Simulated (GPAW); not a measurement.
# C (Fd-3m): refractive index against wavelength

The refractive index of C (Fd-3m) below the direct gap (5.60 eV on the mesh) is read from one computed spectrum, n = √(Re ε).

Cell: a, b, c = 2.522, 2.522, 2.522 Å (primitive vectors), 2 atoms.

Method: GPAW 26.7.0, PBE, RPA, k-mesh 17×17×17, local fields up to 50 eV, Lorentzian half width 0.12 eV.

Launch of the response step: `OMP_NUM_THREADS=1 python df.py`. The run took 22 s, its band step included, on 1 thread of Arm Neoverse V1, with other jobs on the host.

| wavelength (nm) | photon energy E (eV) | n |
| --- | --- | --- |
| 700 | 1.771 | 2.4331 |
| 633 | 1.959 | 2.4399 |
| 532 | 2.331 | 2.4557 |
| 450 | 2.755 | 2.4782 |
| 405 | 3.061 | 2.4977 |
| 365 | 3.397 | ? |
| 308 | 4.025 | 2.5831 |

In the single-oscillator model n² − 1 = E₀E_d/(E₀² − E²), so 1/(n² − 1) = E₀/E_d − E²/(E₀E_d) is linear in E².

Working, on the rows shown:

| x = E² (eV²) | y = 1/(n² − 1) |
| --- | --- |
| 3.13716 | 0.203253 |
| 3.83641 | 0.201893 |
| 5.43137 | 0.198789 |
| 7.59115 | 0.194497 |
| 9.37179 | 0.190894 |
| 16.2043 | 0.176292 |

Means: x̄ = 7.5954, ȳ = 0.19427. Σ(x − x̄)(y − ȳ) = -0.2393, Σ(x − x̄)² = 116. Slope = -0.2393 / 116 = -0.002063; intercept = ȳ − slope · x̄ = 0.20994. Turned back into n, the line misses the rows shown by at most 0.0016.

Q: Predict the last column of the withheld row from the fit.

A: At x = 11.538 the line gives y = 0.18613, that is 2.5244. The run gave 2.5228, so the interpolation is off by 0.0016, 1.1 % of the range in the table.

Refitted with all rows, the slope is -0.002056 and the intercept 0.20992. These give E₀ = √(intercept/−slope) = 10.10 eV and E_d = E₀/intercept = 48.1 eV; E₀ is 1.8 times the direct gap. The electronic limit at long wavelengths, without lattice vibrations, is n = √(1 + 1/intercept) = 2.401. Excitons are left out; PBE gaps are as a rule too small. The values come from a sum over the points of one k-mesh and carry its error, which grows as the direct gap shrinks. The local-field cutoff holds few shells of reciprocal vectors for this small cell, so ε∞ can read a few per cent high.
